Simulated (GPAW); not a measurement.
# A GW chain in GPAW: CaO (P6_3/mmc)

How does a plane-wave GW calculation on CaO (P6_3/mmc) run from the first input to the gap?

Method: LDA and many-body steps on it, plane waves, in GPAW 26.7.0.

This is a report of a sequence of runs, with most program output left out.

### Step 1. The structure

The structure is hexagonal, space group P6_3/mmc (No. 194). Conventional cell: a = 3.992 Å, b = 3.992 Å, c = 4.785 Å, α = 90.00°, β = 90.00°, γ = 120.00°. Ca has 5 O at 2.30 to 2.39 Å nearest. Nearest to O lie 5 Ca at 2.30 to 2.39 Å. Farther neighbours and most contacts between anions are not listed.

The cell and positions are those that the Materials Project relaxed with its own functionals (PBE, PBE+U or r2SCAN), kept fixed. This is not the form that CaO usually takes at ambient conditions.

### Step 2. Ground state

This step: GPAW 26.7.0; DFT, LDA, plane waves, PAW.

The ground-state density comes first.

run.py

```python
import json
import numpy as np
from gpaw.mpi import world
from ase import Atoms
from gpaw import GPAW, PW, FermiDirac

atoms = Atoms(['Ca', 'Ca', 'O', 'O'],
    cell=[[3.9919758245, 0.0000000000, 0.0000000000],
      [-1.9959879122, 3.4571524753, 0.0000000000],
      [0.0000000000, 0.0000000000, 4.7848400100]],
    scaled_positions=[[0.3333333333, 0.6666666667, 0.7500000000],
      [0.6666666667, 0.3333333333, 0.2500000000],
      [0.3333333333, 0.6666666667, 0.2500000000],
      [0.6666666667, 0.3333333333, 0.7500000000]],
    pbc=(True, True, True))
calc = GPAW(mode=PW(600),
    xc='LDA',
    kpts={'size': (6, 6, 6), 'gamma': True},
    occupations=FermiDirac(0.001),
    nbands=-8,
    convergence={'density': 1e-6, 'bands': -3},
    maxiter=100,
    txt='gs.txt')
atoms.calc = calc
res = {'energy': atoms.get_potential_energy()}
kpts = calc.get_ibz_k_points()
res['kpts'] = kpts
res['eigenvalues'] = [calc.get_eigenvalues(kpt=k) for k in range(len(kpts))]
res['n_electrons'] = calc.get_number_of_electrons()
calc.write('gs.gpw')

if world.rank == 0:
    with open('result.json', 'w') as f:
        json.dump(res, f, default=lambda x: x.tolist())
```

Run with:

```sh
$ mpirun -n 4 gpaw python run.py
```

It took 22 s on 4 MPI ranks of Arm Neoverse V1, shared host; peak memory 0.69 GiB; 86 s of CPU time.

Numbers from this step:

```
total energy               : -28.42 eV
gap                        : 3.001 eV
k of the valence top       : 0, 0, 0
k of the conduction bottom : 0, 0, 0
least direct gap           : 3.001 eV
```

The gap is direct, at Γ.

### Step 3. Bands along the symmetry lines

Levels along a band path, at the cheap level, show where the edges lie and whether the meshes to come will hold them.

run.py

```python
import json
import numpy as np
from gpaw.mpi import world
from gpaw import GPAW

path = [[0.000000, 0.000000, 0.000000],
    [0.062500, 0.000000, 0.000000],
    [0.125000, 0.000000, 0.000000],
    [0.187500, 0.000000, 0.000000],
    [0.250000, 0.000000, 0.000000],
    [0.312500, 0.000000, 0.000000],
    [0.375000, 0.000000, 0.000000],
    [0.437500, 0.000000, 0.000000],
    [0.500000, 0.000000, 0.000000],
    [0.479167, 0.041667, 0.000000],
    [0.458333, 0.083333, 0.000000],
    [0.437500, 0.125000, 0.000000],
    [0.416667, 0.166667, 0.000000],
    [0.395833, 0.208333, 0.000000],
    [0.375000, 0.250000, 0.000000],
    [0.354167, 0.291667, 0.000000],
    [0.333333, 0.333333, 0.000000],
    [0.291667, 0.291667, 0.000000],
    [0.250000, 0.250000, 0.000000],
    [0.208333, 0.208333, 0.000000],
    [0.166667, 0.166667, 0.000000],
    [0.125000, 0.125000, 0.000000],
    [0.083333, 0.083333, 0.000000],
    [0.041667, 0.041667, 0.000000],
    [0.000000, 0.000000, 0.000000],
    [0.000000, 0.000000, 0.062500],
    [0.000000, 0.000000, 0.125000],
    [0.000000, 0.000000, 0.187500],
    [0.000000, 0.000000, 0.250000],
    [0.000000, 0.000000, 0.312500],
    [0.000000, 0.000000, 0.375000],
    [0.000000, 0.000000, 0.437500],
    [0.000000, 0.000000, 0.500000],
    [0.062500, 0.000000, 0.500000],
    [0.125000, 0.000000, 0.500000],
    [0.187500, 0.000000, 0.500000],
    [0.250000, 0.000000, 0.500000],
    [0.312500, 0.000000, 0.500000],
    [0.375000, 0.000000, 0.500000],
    [0.437500, 0.000000, 0.500000],
    [0.500000, 0.000000, 0.500000],
    [0.479167, 0.041667, 0.500000],
    [0.458333, 0.083333, 0.500000],
    [0.437500, 0.125000, 0.500000],
    [0.416667, 0.166667, 0.500000],
    [0.395833, 0.208333, 0.500000],
    [0.375000, 0.250000, 0.500000],
    [0.354167, 0.291667, 0.500000],
    [0.333333, 0.333333, 0.500000],
    [0.291667, 0.291667, 0.500000],
    [0.250000, 0.250000, 0.500000],
    [0.208333, 0.208333, 0.500000],
    [0.166667, 0.166667, 0.500000],
    [0.125000, 0.125000, 0.500000],
    [0.083333, 0.083333, 0.500000],
    [0.041667, 0.041667, 0.500000],
    [0.000000, 0.000000, 0.500000],
    [0.500000, 0.000000, 0.500000],
    [0.500000, 0.000000, 0.437500],
    [0.500000, 0.000000, 0.375000],
    [0.500000, 0.000000, 0.312500],
    [0.500000, 0.000000, 0.250000],
    [0.500000, 0.000000, 0.187500],
    [0.500000, 0.000000, 0.125000],
    [0.500000, 0.000000, 0.062500],
    [0.500000, 0.000000, 0.000000],
    [0.333333, 0.333333, 0.500000],
    [0.333333, 0.333333, 0.437500],
    [0.333333, 0.333333, 0.375000],
    [0.333333, 0.333333, 0.312500],
    [0.333333, 0.333333, 0.250000],
    [0.333333, 0.333333, 0.187500],
    [0.333333, 0.333333, 0.125000],
    [0.333333, 0.333333, 0.062500],
    [0.333333, 0.333333, 0.000000]]
calc = GPAW('gs.gpw').fixed_density(kpts=path,
    symmetry='off',
    nbands=26,
    convergence={'bands': 22},
    txt='bands.txt')
res = {}
kpts = calc.get_ibz_k_points()
res['kpts'] = kpts
res['eigenvalues'] = [calc.get_eigenvalues(kpt=k) for k in range(len(kpts))]
res['n_electrons'] = calc.get_number_of_electrons()

if world.rank == 0:
    with open('result.json', 'w') as f:
        json.dump(res, f, default=lambda x: x.tolist())
```

Run with:

```sh
$ mpirun -n 4 gpaw python run.py
```

Wall time 67 s (4 MPI ranks); peak memory 0.8 GiB; 4.5 min of CPU time.

This step gave:

* gap: 3.001 eV
* k of the valence top: 0, 0, 0
* k of the conduction bottom: 0, 0, 0
* least direct gap: 3.001 eV

The gap is 3.001 eV, as in the run before at this level.

The electronic bands at the labelled points (eV, zero at the top of the highest filled band):

| point | band 13 | band 14 | band 15 | band 16 | band 17 | band 18 | band 19 | band 20 |
| --- | --- | --- | --- | --- | --- | --- | --- | --- |
| Γ | -1.14 | -1.14 | -1.11 | 0.00 | 3.00 | 6.03 | 6.03 | 7.61 |
| halfway | -1.05 | -1.04 | -0.75 | -0.25 | 4.41 | 5.51 | 5.68 | 7.19 |
| M | -0.85 | -0.85 | -0.61 | -0.37 | 4.55 | 5.14 | 5.14 | 7.53 |
| halfway | -0.95 | -0.82 | -0.63 | -0.33 | 4.21 | 4.24 | 6.31 | 7.37 |
| K | -1.18 | -0.72 | -0.72 | -0.28 | 3.91 | 3.92 | 7.15 | 7.29 |
| halfway | -1.01 | -0.94 | -0.67 | -0.31 | 4.58 | 4.96 | 6.18 | 7.01 |
| Γ | -1.14 | -1.14 | -1.11 | 0.00 | 3.00 | 6.03 | 6.03 | 7.61 |
| halfway | -1.23 | -1.21 | -1.21 | -0.81 | 3.60 | 6.46 | 6.59 | 6.59 |
| A | -1.28 | -1.28 | -1.28 | -1.28 | 4.82 | 4.82 | 7.67 | 7.67 |
| halfway | -1.11 | -1.11 | -1.03 | -1.03 | 5.57 | 5.57 | 7.44 | 7.44 |
| L | -1.05 | -1.05 | -0.75 | -0.75 | 5.22 | 5.22 | 7.21 | 7.21 |
| halfway | -1.02 | -1.02 | -0.81 | -0.81 | 4.89 | 4.89 | 7.41 | 7.41 |
| H | -0.94 | -0.94 | -0.90 | -0.90 | 4.62 | 4.62 | 7.36 | 7.36 |
| halfway | -1.09 | -1.09 | -0.98 | -0.98 | 5.51 | 5.51 | 7.53 | 7.53 |
| A | -1.28 | -1.28 | -1.28 | -1.28 | 4.82 | 4.82 | 7.67 | 7.67 |
| jump to L | -1.05 | -1.05 | -0.75 | -0.75 | 5.22 | 5.22 | 7.21 | 7.21 |
| halfway | -1.06 | -0.84 | -0.76 | -0.53 | 4.75 | 5.33 | 5.79 | 7.48 |
| M | -0.85 | -0.85 | -0.61 | -0.37 | 4.55 | 5.14 | 5.14 | 7.53 |
| jump to H | -0.94 | -0.94 | -0.90 | -0.90 | 4.62 | 4.62 | 7.36 | 7.36 |
| halfway | -1.16 | -0.83 | -0.83 | -0.54 | 4.13 | 4.44 | 6.87 | 7.58 |
| K | -1.18 | -0.72 | -0.72 | -0.28 | 3.91 | 3.92 | 7.15 | 7.29 |

### Step 4. Empty states on the mesh, 3×3×4 mesh, 232 bands

The sums over transitions need many empty states on a uniform mesh; this step solves for them.

run.py

```python
import json
import numpy as np
from gpaw.mpi import world
from gpaw import GPAW

calc = GPAW('gs.gpw').fixed_density(kpts={'size': (3, 3, 4), 'gamma': True},
    parallel={'domain': 1, 'band': 1},
    txt='nscf.txt')
calc.diagonalize_full_hamiltonian(nbands=232)
calc.write('full.gpw', mode='all')
res = {}
kpts = calc.get_ibz_k_points()
res['kpts'] = kpts
res['eigenvalues'] = [calc.get_eigenvalues(kpt=k) for k in range(len(kpts))]
res['n_electrons'] = calc.get_number_of_electrons()

if world.rank == 0:
    with open('result.json', 'w') as f:
        json.dump(res, f, default=lambda x: x.tolist())
```

Run with:

```sh
$ mpirun -n 4 gpaw python run.py
```

The job ended after 51 s (4 MPI ranks; peak memory 2.2 GiB; 3.4 min of CPU time).

This step gave:

```yaml
gap: 3.001 eV
k_of_the_valence_top: 0, 0, 0
k_of_the_conduction_bottom: 0, 0, 0
least_direct_gap: 3.001 eV
k_points_computed: 10
lowest_point_of_the_top_converged_band_above_the_valence_top: 118.1721 eV
```

On this mesh the gap is 3.001 eV.

### Step 5. Screening and self-energy, 3×3×4 mesh, 103 bands, screening to 78 eV

Now the one-shot GW correction: screening in the RPA, then the self-energy of the levels asked for.

This step: G0W0 on LDA, plane waves, PAW.

run.py

```python
import json
import numpy as np
from gpaw.mpi import world
from gpaw.response.g0w0 import G0W0

gw = G0W0('full.gpw',
    filename='gw',
    kpts=[0],
    bands=(14, 18),
    ecut=78,
    nbands=103,
    integrate_gamma='WS',
    ppa=True)
gw.calculate()
res = {mode: {k: v for k, v in r.items() if k != 'sigma_eskwn'}
       for mode, r in gw.all_results.items()}

if world.rank == 0:
    with open('result.json', 'w') as f:
        json.dump(res, f, default=lambda x: x.tolist())
```

Run with:

```sh
$ mpirun -n 4 gpaw python run.py
```

It took 30 s on 4 MPI ranks; peak memory 1.1 GiB.

Numbers from this step:

- G0W0 gap on the points computed: 4.374 eV
- least direct G0W0 gap on the computed points: 4.374 eV
- Z at the valence top: 0.7834
- Z at the conduction bottom: 0.8547
- starting gap on the mesh: 3.001 eV
- k of the valence top: 0, 0, 0
- k of the conduction bottom: 0, 0, 0

The gap on the mesh goes from 3.00 eV to 4.37 eV, a correction of +1.37 eV.

Limits: finite bands, cutoff and mesh; coarse k mesh. v1 is the top filled band, c1 the lowest empty one. Levels before and after the correction, in eV, zero at the valence-band top of each column:

|  | conduction bottom | valence top |
| --- | --- | --- |
| Kohn-Sham | 3.00 | 0.00 |
| G0W0 | 4.37 | 0.00 |

|  | level | energy (eV) |
| --- | --- | --- |
| Kohn-Sham | Γ v2 | -1.111 |
| Kohn-Sham | Γ v1 | 0.000 |
| Kohn-Sham | Γ c1 | 3.001 |
| Kohn-Sham | Γ c2 | 6.030 |
| G0W0 | Γ v2 | -1.397 |
| G0W0 | Γ v1 | 0.000 |
| G0W0 | Γ c1 | 4.374 |
| G0W0 | Γ c2 | 9.351 |

### Step 6. Where the time went

Times are wall times on 4 MPI ranks of Arm Neoverse V1, shared host, good to a factor of about two.

| step | time | share | memory (GiB) |
| --- | --- | --- | --- |
| ground state | 22 s | 13 % | 0.69 |
| bands along the symmetry lines | 67 s | 40 % | 0.8 |
| empty states on the mesh | 51 s | 30 % | 2.2 |
| screening and self-energy | 30 s | 17 % | 1.1 |

### Step 7. Results

```
LDA gap              : 3.00 eV, direct
G0W0 gap on the mesh : 4.37 eV
GW settings          : 3×3×4 mesh, 103 bands, screening to 78 eV, Godby-Needs plasmon pole
known limits         : not at the basis limit; coarse k mesh
```

**Reading.** G0W0 moves the gap on the mesh from 3.00 eV to 4.37 eV (+1.37 eV), with Z of 0.78 and 0.85 at the edges. Only 1 of the mesh's irreducible points was corrected, so a valley elsewhere could overtake. Bands and cutoff are finite, so the gap is not at the basis limit. The miss can reach some tenths of an eV and take either sign; the mesh is an error of its own. These stock PAW sets were not made for GW. In the G0W0 run levels were corrected at 1 k point alone, so a gap called «on the mesh» is the least over those, and an edge elsewhere would be missed. The 3×3×4 mesh is coarse for this cell, which bears on the long-range parts of exchange and screening.

[Paths, hosts, dates, memory and timing lines, banners, echoed tables and standing remarks are left out of the program output.]

[Logs are printed without paths, hosts, clocks, repeated set-up lines and the standing remarks that a program may print on its own settings, such as how far it seeks lower states.]

[Runs of the session that timed out or met a known fault of the program may be left out.]

[Hosts, paths, dates, database ids (printed as entryN), source tags and the programs' standing remarks are cut or masked in the printed files.]
